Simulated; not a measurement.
# I_O (0) in a 40-atom cell of CaZnSi2O6 (C2/c), part 2 of 2

How does the lattice of CaZnSi2O6 (C2/c) respond to I_O at charge 0, and which states lie at the filling edge? The model is a cell of 40 host atoms with 1 O taken out and 1 I put in.

Plane-wave PAW DFT, PBEsol; relaxation and single points of a defect supercell.

So far: The starting structure; Relaxation, PBEsol.

### Step 2. Relaxation, PBEsol (continued)

Level of this step: plane-wave PAW DFT, PBEsol; relaxation of all atoms of a defect supercell; PAW set soft_1.

The steps of the relaxation:

```csv
step,energy less that of the first step (eV),largest force component (eV/Å)
1,0.0000,35.2722
2,-13.9823,10.3553
3,-19.5888,3.5654
4,-21.6519,1.6445
5,-22.4808,1.3902
6,-22.8833,0.9160
7,-23.0701,0.6674
8,-23.0786,0.8853
9,-23.2574,0.3010
10,-23.2661,0.3858
11,-23.2504,0.6955
12,-23.2827,0.0795
13,-23.2715,0.2334
14,-23.2890,0.0527
15,-23.2900,0.0266
16,-23.2904,0.0178
```

Relaxation steps 11, 13 were tried and not accepted.

The atoms that moved most (Å, from the sites as typed, ahead of the random displacement, the mean shift of all atoms taken out):

```csv
atom,dx,dy,dz,length
Si8,0.084,-0.703,-0.782,1.055
Si25,-0.388,0.310,0.345,0.604
O33,-0.335,0.296,0.278,0.526
O12,0.196,-0.337,-0.310,0.499
Ca1,0.445,0.141,-0.008,0.467
Ca22,-0.394,-0.022,0.161,0.427
I9,0.162,0.338,-0.162,0.408
O40,-0.262,0.113,0.121,0.310
```

The relaxed structure:

```xyz
40
Lattice="4.9119 -4.4640 0.0100 4.9119 4.4640 0.0100 -2.9301 0.0000 10.1042" Properties=species:S:1:pos:R:3 pbc="T T T"
Ca    4.2558    1.9369    3.7965
Ca    4.7643   -1.7747    1.2390
Zn    3.8401   -3.5989    3.8262
Zn    4.4268    3.6124    1.2290
Si    2.5593    0.7667    1.1686
Si    6.6727    0.9046    1.4028
Si    5.9520   -0.8287    3.9098
Si    1.8253   -1.5350    2.9182
I     2.1505    0.5108    4.8787
O     5.7129    0.1089    2.5304
O     6.4071   -0.1844    0.0759
O     2.9176   -0.5083    2.2043
O     3.1095    2.1198    1.8087
O     5.9907    2.2276    0.7425
O     5.1957   -2.1670    3.4677
O     2.2805   -2.3396    4.2536
O     0.3613   -0.7810    3.0236
O     7.5202   -0.8344    4.3560
O     8.2557    0.7964    1.7766
O     1.0073    0.7812    0.7340
Ca    2.3655    1.7288    8.8531
Ca    2.6842   -1.8153    6.4915
Zn    2.3325   -3.6879    8.9327
Zn    2.9918    3.6054    6.3738
Si    0.6206    1.1440    6.5707
Si    5.1042    0.8074    6.4959
Si    4.4000   -0.8595    8.9611
Si    0.2292   -0.8157    8.8068
O     0.5836    0.2925   10.0049
O     4.0842    0.1585    7.6460
O     5.0489   -0.0469    5.0617
O     1.1213   -0.0483    7.6204
O     1.2646    2.5352    6.9859
O     4.6197    2.2943    6.1030
O     3.7861   -2.2633    8.4862
O     0.9045   -2.1901    9.2383
O    -1.3169   -0.8283    8.3565
O     5.9403   -0.8308    9.4348
O     6.6246    0.7276    7.0162
O    -0.8060    0.9135    5.9065
```

The largest force component ends at 0.0178 eV/Å, within the tolerance of 0.02 eV/Å. The energy fell by 23.29 eV, counted from the randomly displaced start.

Neighbours of I9 at the end:

```csv
atom,distance (Å)
Si25,2.367
Ca1,2.764
Si8,2.852
Ca22,2.880
O17,2.883
O16,2.921
O15,2.949
O31,2.957
O12,2.963
O32,2.981
```

Among the bonds that opened: Si8–I9 1.69 to 2.85 Å.

Among the atoms that came to bonding distance: Si8–Si6 2.54 Å (from 3.64).

### Step 3. Single point

The relaxed structure is kept and the sampling changed to a 2×2×2 shifted mesh. This run also reports how far each state near the gap is spread, and the spin density at the nuclei.

The sampling is now a 2×2×2 shifted mesh.

File q0_M1.point/input.yaml:

```yaml
crystal:
  checkpoint: "../q0_M1.relax.run"
  host: checkpoint
basis:
  ecutwfc: 420
  xc_grid: 2
hamiltonian:
  xc: pbesol
  pseudopotentials: { kind: paw, paw: { folder: soft_1 }, xc_functional: pbe }
kpoints:
  mp_grid: { grid: [2, 2, 2], shift: [0.5, 0.5, 0.5] }
magnetization:
  spin_polarized: true
  initial_magnetization: 1
  spin_locking: { lock_magnetization: hard }
scf:
  occupations: { method: fermi_dirac, width: 0.01 }
  max_iter: 80
output:
  forces: true
  eigenvalues: true
  charged_corrections:
    epsilon: [[3.28, 0.0, 0.07], [0.0, 3.29, 0.0], [0.07, 0.0, 3.34]]
    static_epsilon: [[10.93, 0.0, -0.82], [0.0, 9.57, 0.0], [-0.82, 0.0, 9.12]]
    defect_position: [0.331884, 0.370358, 0.497687]
  eigenstates: { localisation: true }
  populations: true
  efg: {}
  band_densities: [{ bands: [v1, v1] }, { bands: [c1, c1] }]
  write_density: true
  write_potential: true
  volumetric_format: npy
checkpoint:
  read: "../q0_M1.relax.run"
  write: "../q0_M1.point.run"
  compress: false
  write_wavefunctions: false
  write_every: 100000
```

The run is started by

```sh
> dft run input.yaml --threads 4 --pin off --max-ram 15073MiB --backend cpu --events-out ev --progress --plain --runs-dir out
```

Numbers of over 12 decimals in the logs are rounded to 6 here.

The program printed:

```text
[...]
crystal.checkpoint: the structure is that of <dir>, a `relax` run, at its step 16: its result, under pbesol at a charge of 0 e; 40 atoms read, 0 with a starting moment; crystal.structure_sha256 for this input is
I: output.efg is read without spin–orbit coupling, which moves field gradients at and beside such atoms by some per cent and up to a factor of two; PAW files take it under magnetization.noncollinear and magnetization.spin_orbit
[...]
Crystal: 40 atoms, lattice volume = 443.362 Å³
Basis set: ecut = 420 eV, 8653 PW (Γ), exchange–correlation on 90×90×144 points (8 copies of the dense FFT grid, shifted against one another)
Bands: 178, of which v1, the nominal top of the filled ones, is band 138 counted from 1 (137 counted from 0)
Symmetry: 1 space group operations
[...]
k-points: 4 of 8 (time reversal used)
[...]
Stability of the state it starts from, as read at its close in the collinear treatment: not read negative (Ritz values of 1 − χ₀K, real part plus size of imaginary part, from 1.1 to 1.6, by its mixing steps under no symmetry); [...]
Starting moments: Σ|m| = 1 μB on 40 of 40 sites; this step starts from the density that it was given
[...]
iter 1 solved again at ethr=9.73e-7 eV; its pass at ethr=3.10e-3 eV (dr2=2.68e-3 eV) is discarded
[...]
SCF iter   7: F=-45641.235169 eV  HF=-45641.235169 eV  |F-HF|=1.61e-8  |Δ(HF+E_count)|=   6.40e-9  Δρ=1.40e-6 (↑1.36e-6 ↓1.40e-6)  dr2=2.42e-8  dr2_m=5.44e-10  M=1.000 μB ∫|m|=1.046 μB  ethr=3.62e-11  ⟨swp⟩=8.2  Hψ=8282  notcnv=0
SCF 1 converged in 7 iterations: F = -45641.235169 eV  dr2 = 2.42e-8
[...]
SCF converged after 7 iterations
[...]
Magnetization: 1.0000 μB (138.0000 up, 137.0000 down)
Absolute magnetization: 1.0483 μB (∫|ρ↑−ρ↓|, with the PAW one-centre terms)
[...]
Per-site moments (μB) at R_I (Å): [(0.00310519, 0.891028), (0.000863202, 0.942446), (0.00191536, 0.826720), [... 37 left out ...]
Free energy (F): -45641.235169 eV
[...]
Internal energy: -45641.235169 eV  (E = F + TS)
E sigma→0 (E₀):  -45641.235169 eV
Fermi energy:    10.749659 (↑ 11.397948, ↓ 9.618495) eV
[...]
--- Forces (eV/Å), atoms counted from 1 ---
  atom   1  Ca     0.00257186    -0.02116683     0.02401218
  atom   2  Ca    -0.00560334    -0.00828562    -0.01675323
  [... 5 atoms left out ...]
  atom   8  Si     0.00031257    -0.00731695    -0.01230176
  atom   9  I      0.02237564     0.03435088    -0.09392538
  [... 2 atoms left out ...]
  atom  12  O      0.03551845     0.00591794    -0.02160708
  [... 3 atoms left out ...]
  atom  16  O      0.03001735    -0.01668789     0.09282234
  atom  17  O     -0.03066617     0.02196575    -0.00214422
  [... 4 atoms left out ...]
  atom  22  Ca     0.02882073    -0.00851224    -0.01075011
  [... 2 atoms left out ...]
  atom  25  Si    -0.02208500     0.00247065     0.02597124
  [... 5 atoms left out ...]
  atom  31  O      0.00921284    -0.02098340     0.02455486
  atom  32  O      0.00073984    -0.00275374    -0.01007072
  [... 7 atoms left out ...]
  atom  40  O      0.00632222    -0.00258338    -0.00516924
  max |Σ_I F_I| component: 5.35e-5 eV/Å
--- PAW observables at the nuclei: V_zz in 10²¹ V/m², potentials from the cell's mean, atoms counted from 1 ---
  [... 14 lines on atoms farther from the defect left out ...]
  atom   8  Si V_zz =    -2.788553   η = 0.3015   by run symmetry: allowed
            electrostatic potential = -1360.521875 V   contact ρ = 12823.243072 e/Å³   contact ρ_s (e/Å³): all electrons +5.179398, valence +5.253633
  atom   9  I  V_zz =   +42.226526   η = 0.1641   by run symmetry: allowed
[...]
atom  12  O  V_zz =    +7.296697   η = 0.4945   by run symmetry: allowed
[...]
atom  16  O  V_zz =    -4.011056   η = 0.9750   by run symmetry: allowed
[...]
atom  17  O  V_zz =    +6.206632   η = 0.7616   by run symmetry: allowed
[...]
atom  22  Ca V_zz =    +4.616121   η = 0.4077   by run symmetry: allowed
[...]
atom  25  Si V_zz =    -6.864423   η = 0.8378   by run symmetry: allowed
[...]
atom  31  O  V_zz =    +8.885989   η = 0.1299   by run symmetry: allowed
[...]
atom  32  O  V_zz =    +6.837053   η = 0.5939   by run symmetry: allowed
[...]
atom  40  O  V_zz =    +4.860524   η = 0.4771   by run symmetry: allowed
[...]
--- Band table (eV; the first three rows and the last of 8) ---
[...]
[... further k-points left out ...]
--- Löwdin populations: 40 sites ---
  site symbol       q [e]    m [muB]
     0     Ca      8.2788     0.0054
     1     Ca      8.2533     0.0025
  [... 5 atoms left out ...]
     7     Si      2.8495     0.3763
     8      I     16.9778     0.0014
  [... 2 atoms left out ...]
    11      O      6.7902     0.0258
  [... 3 atoms left out ...]
    15      O      6.9480     0.1022
    16      O      6.9901     0.0374
  [... 4 atoms left out ...]
    21     Ca      8.2727     0.0051
  [... 2 atoms left out ...]
    24     Si      2.6979     0.0004
  [... 5 atoms left out ...]
    30      O      6.8032    -0.0000
    31      O      6.8159     0.0003
  [... 7 atoms left out ...]
    39      O      6.9526     0.0009
  spilling = 0.012485 (of n_electrons = 275.000000)
--- Band densities, each state counted as filled ---
  window                                       electrons  max residual (eV)  cut levels
  bands: [v1, v1]                    1.000000 + 1.000000             2.9e-4           0
  bands: [c1, c1]                    1.000000 + 1.000000             2.9e-4           0
```

Run time: 49 s. Hardware: 4 threads of Arm Neoverse V2, shared host; peak memory 1.9 GiB.

Under PBEsol at a 2×2×2 shifted mesh the largest force component on this structure is 0.09 eV/Å.

States next to the filling edge at the first k-point, on the run's own zero (eigenstates.tsv). The participation number counts the atoms that a state is spread over, of 40; bands count from 0.

```csv
spin,band,energy (eV),occupation,participation,largest share on,share
down,131,7.002,1.00,18.8,O19,0.10
down,132,7.118,1.00,16.2,O36,0.12
down,133,7.186,1.00,22.9,O35,0.07
down,134,7.365,1.00,15.5,O20,0.13
down,135,7.757,1.00,4.9,I9,0.41
down,136,8.026,1.00,6.0,I9,0.36
down,137,11.249,0.00,7.2,Si8,0.29
down,138,12.734,0.00,22.8,Zn24,0.11
down,139,13.006,0.00,24.5,Zn3,0.11
down,140,13.503,0.00,17.9,I9,0.11
down,141,13.723,0.00,24.1,Ca22,0.10
up,132,7.109,1.00,17.3,O36,0.11
up,133,7.163,1.00,22.6,O34,0.08
up,134,7.346,1.00,14.5,O20,0.14
up,135,7.734,1.00,4.8,I9,0.41
up,136,7.980,1.00,6.0,I9,0.36
up,137,10.201,1.00,6.7,Si8,0.29
up,138,12.717,0.00,22.9,Zn24,0.11
up,139,12.928,0.00,24.0,Zn3,0.11
up,140,13.473,0.00,17.2,I9,0.11
up,141,13.695,0.00,25.4,Ca22,0.09
up,142,13.750,0.00,17.2,Ca1,0.17
```

Under PBEsol at the first k-point of a 2×2×2 shifted mesh, the highest filled state is spin up, spread over 7 of 40 atoms, and the lowest empty one, 1.05 eV above it, is spin down, spread over 7 of 40 atoms.

Valence electrons by atom (Löwdin), nearest atoms first, with the excess over far atoms of the same element, which can also hold differences between inequivalent host sites (the log counts sites from 0):

```csv
atom,distance from the centre (Å),electrons,excess
I9,0.41,16.978,-
Si25,2.28,2.698,0.200
Ca22,2.56,8.273,0.022
O16,2.65,6.948,0.020
Si8,2.72,2.849,0.352
O32,2.74,6.816,-0.112
O17,2.76,6.990,0.062
O40,3.02,6.953,0.025
```

The largest moments in the atoms' spheres: O14 0.12, O16 0.08, Si8 0.07, O19 0.04, O17 0.03, O10 0.03 μB.

Contact couplings A = (2/3) μ0 ge μB gN μN ρs / (2S h), for each element's most abundant magnetic isotope:

```csv
atom,isotope,distance from the centre (Å),contact spin density (e/Å³),A (MHz)
Si8,29Si,2.72,5.18,-682.1
O14,17O,5.01,1.04,-93.7
O16,17O,2.65,0.645,-57.9
O19,17O,4.88,0.490,-44.0
O10,17O,4.49,0.417,-37.4
O12,17O,3.06,0.391,-35.1
I9,127I,0.41,0.200,26.7
Si6,29Si,5.22,0.190,-25.0
O17,17O,2.76,0.222,-19.9
Zn4,67Zn,4.66,0.436,18.1
```

Spin density in the ac plane at fractional y = 0.370, through the centre, with atoms of Ca and Si and I and O within 0.45 Å of it.

Ten even steps from '_' (-0.04 × 1e-2 e/Å³) to '@' (2.14 × 1e-2 e/Å³), each cell a mean:
```
____________________________________
____________________________________
____________________________________
____________________________________
____________________________________
____________________________________
________________________..__________
____________________________________
____________________________________
____________________________________
____________________________________
____________________________________
____________________________________
____________________________________
________________________________....
______________________________::--..
______________________________....__
____________..::____________________
__________::++@@..__________________
________..::--::____________________
____________________________________
____________________________________
____________________________________
____________________________________
```
Columns run along a (6.6 Å), rows up along c (10.5 Å). Atoms in or near the plane, at fractional coordinates: Ca at (0.72, 0.12), Si at (0.21, 0.12), I at (0.31, 0.48), O at (0.42, 0.22), O at (0.87, 0.34), Si at (0.13, 0.65), O at (0.32, 0.99), O at (0.34, 0.75), O at (0.89, 0.84).

Electrostatic potential energy in the ac plane at fractional y = 0.370, through the centre, with atoms of Ca and Si and I and O within 0.45 Å of it. With pseudopotentials it is smooth inside the atoms' cores, unlike the true potential.

Ten even steps from '0' (-32 eV) to '9' (14 eV), each cell a mean:
```
999940049999999999
999974578999999999
999998888999999535
899998889999996002
999985248999996115
988861018998888889
853342259987678999
512126899864357898
315237899863357898
511267888876678998
876752247888899999
998512205899999999
998315406999999999
998401038999999999
999754689999998426
999998999999994003
999999999999995127
999999744899998789
999877412898777899
986323547986213689
972331589872000589
861332689872003789
973224579986457899
988740039998889999
```
Columns run along a (6.6 Å; values clipped at the 3rd and 97th percentile), rows up along c (10.5 Å). Atoms in or near the plane, at fractional coordinates: Ca at (0.72, 0.12), Si at (0.21, 0.12), I at (0.31, 0.48), O at (0.42, 0.22), O at (0.87, 0.34), Si at (0.13, 0.65), O at (0.32, 0.99), O at (0.34, 0.75), O at (0.89, 0.84).

Valence density in the ac plane at fractional y = 0.370, through the centre, with atoms of Ca and Si and I and O within 0.45 Å of it. It is the smooth field of the valence electrons, not physical close to the nuclei.

Ten steps, logarithmic in the rise over the least value, from '_' (0.02 × 1e0 e/Å³) to '@' (9.85 × 1e0 e/Å³), each cell a mean:
```
..__..--**%%%%**--..____________....
::....::++****==::__________..::----
--..__..::----::..________..--**##**
==..____..------::..____..::++%%@@##
--..__..--++##**==..____..--++##%%**
......--++##%%##==..____..::--====--
..::::--++####**--....------::::....
::::::--======--....--++++==::......
--::..::----::......==++++==::....::
--::::----------::::--==--::____..::
::::--====++++==--::....________....
....--==##@@@@**==::..______________
....--++%%@@@@##==::____________....
....::==##%%##==--..________..------
--..::--======--..________::==**##++
--......::::::......____..--**%%@@**
::______....::----::..__..--**%%##++
________..::==****==::__..::======::
____....::==**####==::..::----::..__
....::::--==++**++--::==**##**--..__
::----::::------::..--**%%%%##==....
------::::----::....--**####**--..::
::--::--==++**==::....==++==--....::
....::--**%%%%##--..__......______..
```
Columns run along a (6.6 Å), rows up along c (10.5 Å). Atoms in or near the plane, at fractional coordinates: Ca at (0.72, 0.12), Si at (0.21, 0.12), I at (0.31, 0.48), O at (0.42, 0.22), O at (0.87, 0.34), Si at (0.13, 0.65), O at (0.32, 0.99), O at (0.34, 0.75), O at (0.89, 0.84).

### Step 4. A series in cutoff

q0_M1.s0/input.yaml, as its differences from q0_M1.point/input.yaml of step 3:

```diff
@@ -4,3 +4,3 @@
 basis:
-  ecutwfc: 420
+  ecutwfc: 250
   xc_grid: 2
@@ -25,12 +25,4 @@
     defect_position: [0.331884, 0.370358, 0.497687]
-  eigenstates: { localisation: true }
-  populations: true
-  efg: {}
-  band_densities: [{ bands: [v1, v1] }, { bands: [c1, c1] }]
-  write_density: true
-  write_potential: true
-  volumetric_format: npy
 checkpoint:
-  read: "../q0_M1.relax.run"
-  write: "../q0_M1.point.run"
+  write: "../q0_M1.s0.run"
   compress: false
```

Single points on the same structure, on Arm Neoverse V2, shared host:

```csv
setting,threads,energy less the last (eV),largest force (eV/Å),SCF cycles,time,peak memory (GiB)
250,4,38.4003,0.369,12,21 s,1.1
300,4,8.2914,0.113,12,29 s,1.3
460,4,0.0588,0.093,13,51 s,2.1
520,4,0.0341,0.093,13,63 s,2.4
600,4,0.0143,0.093,13,76 s,2.9
800,4,0.0000,0.093,13,1.8 min,4.2
```

### Step 5. Results

```yaml
charge: 0
total_moment: 1.00 μB, locked in the input
energy_gained_in_the_first_finished_relaxation_of_this_state_as_set_up: 23.29 eV, from the randomly displaced start
largest_displacement_from_the_ideal_sites: 1.05 Å
neighbours_of_i9: Si 2.37, Ca 2.76, Si 2.85, Ca 2.88, O 2.88, O 2.92, O 2.95, O 2.96, O 2.96 Å
move_of_i9_off_its_site: 0.41 Å
highest_filled_state_at_the_first_k_point: spin up, spread over 7 of 40 atoms
lowest_empty_state_at_the_first_k_point: 1.05 eV above it, spin down, spread over 7 of 40 atoms
largest_contact_hyperfine_coupling: -682 MHz (29Si, Si8)
```

In words: At charge 0 the cell relaxes by 23.29 eV from its start (a figure that depends in part on that start) in its first finished relaxation; after the last one (PBEsol) atoms stand up to 1.05 Å from the ideal sites; at the first k-point the highest filled state is spread over 7 of 40 atoms and the lowest empty one lies 1.05 eV above it. The energy fell by 23.290 eV from the randomly displaced start; against the sites as typed, Si8 ends farthest off, by 1.05 Å, once the mean shift is taken out. What this leaves open: the images are only 6.6 Å apart; PBEsol makes the gap too small and tends to spread out bound carriers; spin–orbit coupling, which can matter with heavy atoms, is left out.

[Logs are printed without paths, hosts, clocks, repeated set-up lines and the standing remarks that a program may print on its own settings, such as how far it seeks lower states.]

[Hosts, paths, dates, database ids (printed as entryN), source tags and the programs' standing remarks are cut or masked in the printed files.]

[A defect's name tells the site on which it was built; relaxed atoms can leave that site.]

[For some hosts the program warned that the k-mesh of the response run may be too coarse for force constants and the static dielectric constant; such warnings are not shown here.]
